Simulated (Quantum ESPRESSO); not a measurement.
# K K ELNES/XANES of K2Se (Fm-3m) from DFT, part 3 of 3

Aim: the near-edge shape at the K K edge of K2Se (Fm-3m), and what the core hole does to it.

Quantum ESPRESSO 7.5; X-ray absorption near-edge structure, plane-wave PAW PBEsol, one-electron final states by a Lanczos continued fraction.

So far. Step 8 (Spectrum with FCH, K atom 2): Main maxima below 30 eV (height): 4.6 eV (2.12), 10.4 eV (2.24), 17.3 eV (1.19), 21.6 eV (1.53), 26.4 eV (1.28) and 27.6 eV (1.12).  Step 8 (Spectrum with FCH, K atom 2): The hole costs E(hole) − E(ground) = 3613.80 eV, and the lowest empty level of the hole cell lies at 4.33 eV, which puts the zero at 3618.13 eV. One term is added: -19.86 eV, since the hole is spin-paired here and a spin-polarised one costs that much less in the free atom (computed apart).

### 9. Another broadening

The final state's lifetime shortens with energy, so measured features broaden above the edge; the saved Lanczos coefficients are redrawn with a width that grows.

Input file xspectra_plot.in:

```
&input_xspectra
   calculation='xanes_dipole', edge='K'
   prefix='x', outdir='tmp', xiabs=2, xe0=3.3167
   xonly_plot=.true., x_save_file='xanes.sav'
   xniter=3000, xcheck_conv=20, xerror=0.005
   xcoordcrys=.false., xepsilon(1)=1, xepsilon(2)=0, xepsilon(3)=0
/
&plot
   xnepoint=413, xemin=-10, xemax=45, terminator=.true., cut_occ_states=.true.
   gamma_mode='variable', gamma_energy(1)=4, gamma_energy(2)=25, gamma_value(1)=0.37, gamma_value(2)=2.5
/
&pseudos
   filecore='../K.wfc'
/
&cut_occ
   cut_desmooth=0.1, cut_stepl=0.05, cut_stepu=0.05, cut_ierror=1e-5
/
5 5 5 0 0 0
```

Run with:

```sh
> OMP_NUM_THREADS=1 xspectra.x -in xspectra_plot.in > xspectra_plot.out
```

Log:

```text
     [... banner and references ...]
Reading input_file
     -------------------------------------------------------------------------

     calculation: xanes_dipole

     xonly_plot: TRUE
        => only the spectrum plot

     main plot parameters:
        cut_occ_states: TRUE
        gamma_mode:  variable
        -> first, constant up to point ( 4.00, 0.37) [eV]
        -> then, linear up to point (25.00, 2.50) [eV]
        -> finally, constant up to xemax
        xemin [eV]: -10.00
        xemax [eV]:  45.00
        xnepoint:  413
[...]
xemin [eV]: -10.00
        xemax [eV]:  45.00
        xnepoint:  413
        energy-dependent broadening parameter:
         -> first, constant up to point ( 4.00, 0.37) [eV]
         -> then, linear up to point (25.00, 2.50) [eV]
         -> finally, constant up to xemax
        Core level energy [eV]:  -3608.
         (from electron binding energy of neutral atoms in X-ray data booklet)

     Cross-section successfully written in xanes.dat

     -------------------------------------------------------------------------
                                END JOB XSpectra
     -------------------------------------------------------------------------
[key lines of the parts left out:]
Fermi level [eV]:   2.3079
```

Run time: 2 s. Hardware: 1 MPI rank of Arm Neoverse V1, shared host; peak memory 0.05 GiB.

With a Lorentzian half width 0.37 eV up to 4 eV, rising linearly to 2.5 eV at 25 eV (counted from xe0, 1.0 eV below the zero used here), the maxima are 4.6 eV (1.91), 10.4 eV (1.61) and 20.9 eV (1.10).

### 10. Cell with XCH, K atom 2

The holes are 5.4 Å apart. The excited electron is kept in the cell, where it fills the lowest empty states and screens the hole.

Changed against the first core-hole run: core hole to XCH.

Input file scf.in:

```
&control
   calculation='scf', prefix='x', pseudo_dir='../pp', outdir='tmp', tprnfor=.true.
/
&system
   ibrav=0, nat=3, ntyp=3, nbnd=17
   ecutwfc=45, ecutrho=310
   occupations='smearing', smearing='gaussian', degauss=0.003
/
&electrons
   conv_thr=3.0e-08, electron_maxstep=120
   mixing_beta=0.5
/
ATOMIC_SPECIES
Se 1.0 Se.pbesol-n-kjpaw.UPF
K0 1.0 K.pbesol-spn-kjpaw-1sch.UPF
K 1.0 K.pbesol-spn-kjpaw.UPF
CELL_PARAMETERS angstrom
  0.00000000 3.83800000 3.83800000
  3.83800000 0.00000000 3.83800000
  3.83800000 3.83800000 0.00000000
ATOMIC_POSITIONS crystal
Se   0.00000000 0.00000000 0.00000000
K0   0.75000000 0.75000000 0.75000000
K    0.25000000 0.25000000 0.25000000
K_POINTS automatic
4 4 4 0 0 0
```

Run with:

```sh
> OMP_NUM_THREADS=1 mpirun --oversubscribe --bind-to none -np 4 pw.x -nk 4 -in scf.in > scf.out
```

Log:

```text
     [... banner and references ...]
[banner, memory and clock lines left out]
using ibrav=0 with symmetry is DISCOURAGED, use correct ibrav instead

     G-vector sticks info

     bravais-lattice index     =            0
     lattice parameter (alat)  =      10.2570  a.u.
     unit-cell volume          =     763.0298 (a.u.)^3
     number of atoms/cell      =            3
     number of atomic types    =            3
     number of electrons       =        25.00
     number of Kohn-Sham states=           17
     kinetic-energy cutoff     =      45.0000  Ry
     charge density cutoff     =     310.0000  Ry
     scf convergence threshold =      3.0E-08
     mixing beta               =       0.5000
     number of iterations used =            8  plain     mixing
     Exchange-correlation= SLA  PW   PSX  PSC
                           (   1   4  10   8   0   0   0)

     celldm(1)=  10.256964  celldm(2)=   0.000000  celldm(3)=   0.000000
     celldm(4)=   0.000000  celldm(5)=   0.000000  celldm(6)=   0.000000

     crystal axes: (cart. coord. in units of alat)
               a(1) = (   0.000000   0.707107   0.707107 )
               a(2) = (   0.707107   0.000000   0.707107 )
               a(3) = (   0.707107   0.707107   0.000000 )

     reciprocal axes: (cart. coord. in units 2 pi/alat)
               b(1) = ( -0.707107  0.707107  0.707107 )
               b(2) = (  0.707107 -0.707107  0.707107 )
               b(3) = (  0.707107  0.707107 -0.707107 )

     PseudoPot. #1 for Se:     Pseudo is Projector augmented-wave + core cor, Zval =  6.0

     ../pp/K.pbesol-spn-kjpaw-1sch.UPF
     Pseudo is Projector augmented-wave + core cor, Zval = 10.0
[...]
7.3670

          k = 0.1768 0.1768-0.1768 (  3879 PWs)   bands (ev):

   -36.3382 -26.2666 -19.0364 -19.0347 -19.0347  -9.9072  -9.8661  -9.8661
[...]
7.1944

          k =-0.3536-0.3536 0.3536 (  3852 PWs)   bands (ev):

[...]
6.8046

          k = 0.3536 0.0000 0.0000 (  3895 PWs)   bands (ev):

[...]
k =-0.1768-0.5303 0.5303 (  3897 PWs)   bands (ev):

[...]
k = 0.0000-0.3536 0.3536 (  3891 PWs)   bands (ev):

[...]
k =-0.7071 0.0000 0.0000 (  3892 PWs)   bands (ev):

[...]
6.8541

          k =-0.7071 0.3536 0.0000 (  3884 PWs)   bands (ev):

   -36.3381 -26.2660 -19.0383 -19.0367 -19.0356  -9.9527  -9.8796  -9.8765
    -7.8423   1.4368   1.5016   1.8743   5.0085   6.1146   6.3696   6.8029
     6.9960

     the Fermi energy is     5.2060 ev

!    total energy              =    -413.59014133 Ry
     total all-electron energy =     -6996.438220 Ry
     estimated scf accuracy    <       0.00000001 Ry
     smearing contrib. (-TS)   =      -0.00057848 Ry
     internal energy E=F+TS    =    -413.58956284 Ry

     The total energy is F=E-TS. E is the sum of the following terms:
     one-electron contribution =     -65.53125902 Ry
     hartree contribution      =      38.95956461 Ry
     xc contribution           =     -29.45937728 Ry
     ewald contribution        =     -94.71612951 Ry
     one-center paw contrib.   =    -262.84236164 Ry

     convergence has been achieved in   8 iterations

     Forces acting on atoms (cartesian axes, Ry/au):

     atom    1 type  1   force =     0.00000000    0.00000000    0.00000000
     atom    2 type  2   force =    -0.00000000    0.00000000    0.00000000
     atom    3 type  3   force =     0.00000000    0.00000000    0.00000000

     Total force =     0.000000     Total SCF correction =     0.000000

     XML data file, charge density, pseudopotentials, collected wavefunctions
```

Run time: 10 s. Hardware: 4 MPI ranks; peak memory 0.15 GiB; 41 s of CPU time.

Energy with the hole: -95191.391 eV, cores included.

### 11. Excitation energy, K atom 2

With the excited electron kept in the cell the system stays neutral, and the energy difference is an excitation energy by itself. In a small cell that electron takes up a good share of the lowest empty band, or all of one, which shifts the value from the true onset.

The total-energy difference is 3618.98 eV. With the free-atom term of -19.86 eV for this edge, the photon energy is 3599.12 eV.

### 12. What the core hole does

Both curves are counted from their own zero, so only the shift of weight within the empty states shows.

| E (eV) | no hole | FCH |
| --- | --- | --- |
| -2.0 | 0.03 | 0.04 |
| -1.0 | 0.05 | 0.05 |
| 0.0 | 0.08 | 0.08 |
| 1.0 | 0.25 | 0.25 |
| 2.0 | 0.45 | 0.49 |
| 3.0 | 0.65 | 0.68 |
| 4.0 | 0.93 | 1.44 |
| 5.0 | 1.63 | 1.88 |
| 6.0 | 1.09 | 0.68 |
| 7.0 | 0.50 | 0.68 |
| 8.0 | 0.57 | 0.70 |
| 9.0 | 0.91 | 0.87 |
| 10.0 | 1.35 | 2.09 |
| 11.0 | 1.93 | 1.98 |
| 12.0 | 1.47 | 1.18 |
| 13.0 | 1.11 | 0.93 |
| 14.0 | 1.21 | 1.04 |
| 15.0 | 1.23 | 0.78 |
| 16.0 | 0.95 | 0.81 |
| 17.0 | 0.79 | 1.05 |
| 18.0 | 1.26 | 0.92 |
| 19.0 | 0.75 | 1.01 |
| 20.0 | 1.15 | 1.14 |
| 21.0 | 1.31 | 1.39 |
| 22.0 | 1.56 | 1.18 |
| 23.0 | 0.98 | 0.94 |
| 24.0 | 1.14 | 0.86 |
| 25.0 | 1.16 | 1.05 |
| 26.0 | 1.32 | 1.25 |
| 27.0 | 1.21 | 0.99 |
| 28.0 | 1.08 | 1.03 |
| 29.0 | 1.29 | 1.07 |
| 30.0 | 1.00 | 1.06 |
| 31.0 | 1.04 | 1.02 |
| 32.0 | 0.89 | 0.93 |

With each curve scaled to its own mean, the area from −2 to 6 eV with the hole is 5.4 against 4.8, and the centre of weight from −1 to 20 eV moves by -0.4 eV (first and strongest maxima below 20 eV: 1.7 eV (0.53), 5.0 eV (1.63), 11.4 eV (2.29) and 12.5 eV (1.63) without the hole, 4.6 eV (2.12), 10.4 eV (2.24) and 17.3 eV (1.19) with it); the shape changes all the same, by 26 % r.m.s.

### 13. Runs not followed above

These runs aren't followed: redraws of a spectrum that repeat one shown, runs with a planted fault or a state judged unsound, or a program's part that gave no sound spectrum.

| program | step | status | elapsed |
| --- | --- | --- | --- |
| Quantum ESPRESSO | spectrum with FCH, other settings | converged | 46 s |

### 14. What came out

| Quantity | Value |
| --- | --- |
| absorber and edge | K K, atom 2 of the ground-state input (counted from 1) |
| surroundings | 4 Se at 3.32 Å (tetrahedral, site symmetry -43m) |
| highest intensity below 24 eV | 10.4 eV above the zero, height 2.24 |
| photon energy of the zero, with the added terms | 3598.3 eV (raw 3618.1 eV; PBEsol puts this hole about 5 eV below PBE, itself good to a few eV) |

In words: The K K edge of atom 2, with 4 Se at 3.32 Å (tetrahedral, site symmetry -43m), has its highest intensity of the first 24 eV at 10.4 eV above the zero, near 3609 eV in photon energy (PBEsol puts this hole about 5 eV below PBE, itself good to a few eV), 2.2 times the mean level of the first 20 eV (Lorentzian half width 0.4 eV). With each curve scaled to its own mean, the area from −2 to 6 eV with the hole is 5.4 against 4.8, and the centre of weight from −1 to 20 eV moves by -0.4 eV (first and strongest maxima below 20 eV: 1.7 eV (0.53), 5.0 eV (1.63), 11.4 eV (2.29) and 12.5 eV (1.63) without the hole, 4.6 eV (2.12), 10.4 eV (2.24) and 17.3 eV (1.19) with it); the shape changes all the same, by 26 % r.m.s. The neutral-cell energy lies +0.8 eV from the charged-cell zero, a gap made of the charged-cell error and of where the added electron settles. The holes are only 5.4 Å apart, so the shape is probably not converged with cell size; no larger cell was run here. Lifetime broadening is put in by hand, and intensities beyond about 20 eV depend on it and on the partial waves. The structure is a published determination, not relaxed.

[Banner, clock and machine lines of the logs are left out without a mark of their own.]

[Logs are printed without paths, hosts, clocks, repeated set-up lines and the standing remarks that a program may print on its own settings, such as how far it seeks lower states.]

[Hosts, paths, dates, database ids (printed as entryN), source tags and the programs' standing remarks are cut or masked in the printed files.]

[Lists of maxima count a maximum above −3 eV only where it reaches 4 % of the highest in the window and stands out from its surroundings by 2 % of it (1.5 % where it reaches 55 %); shoulders and weaker maxima are passed over, and of the rest the first, up to two pre-edge ones and the few strongest are named.]
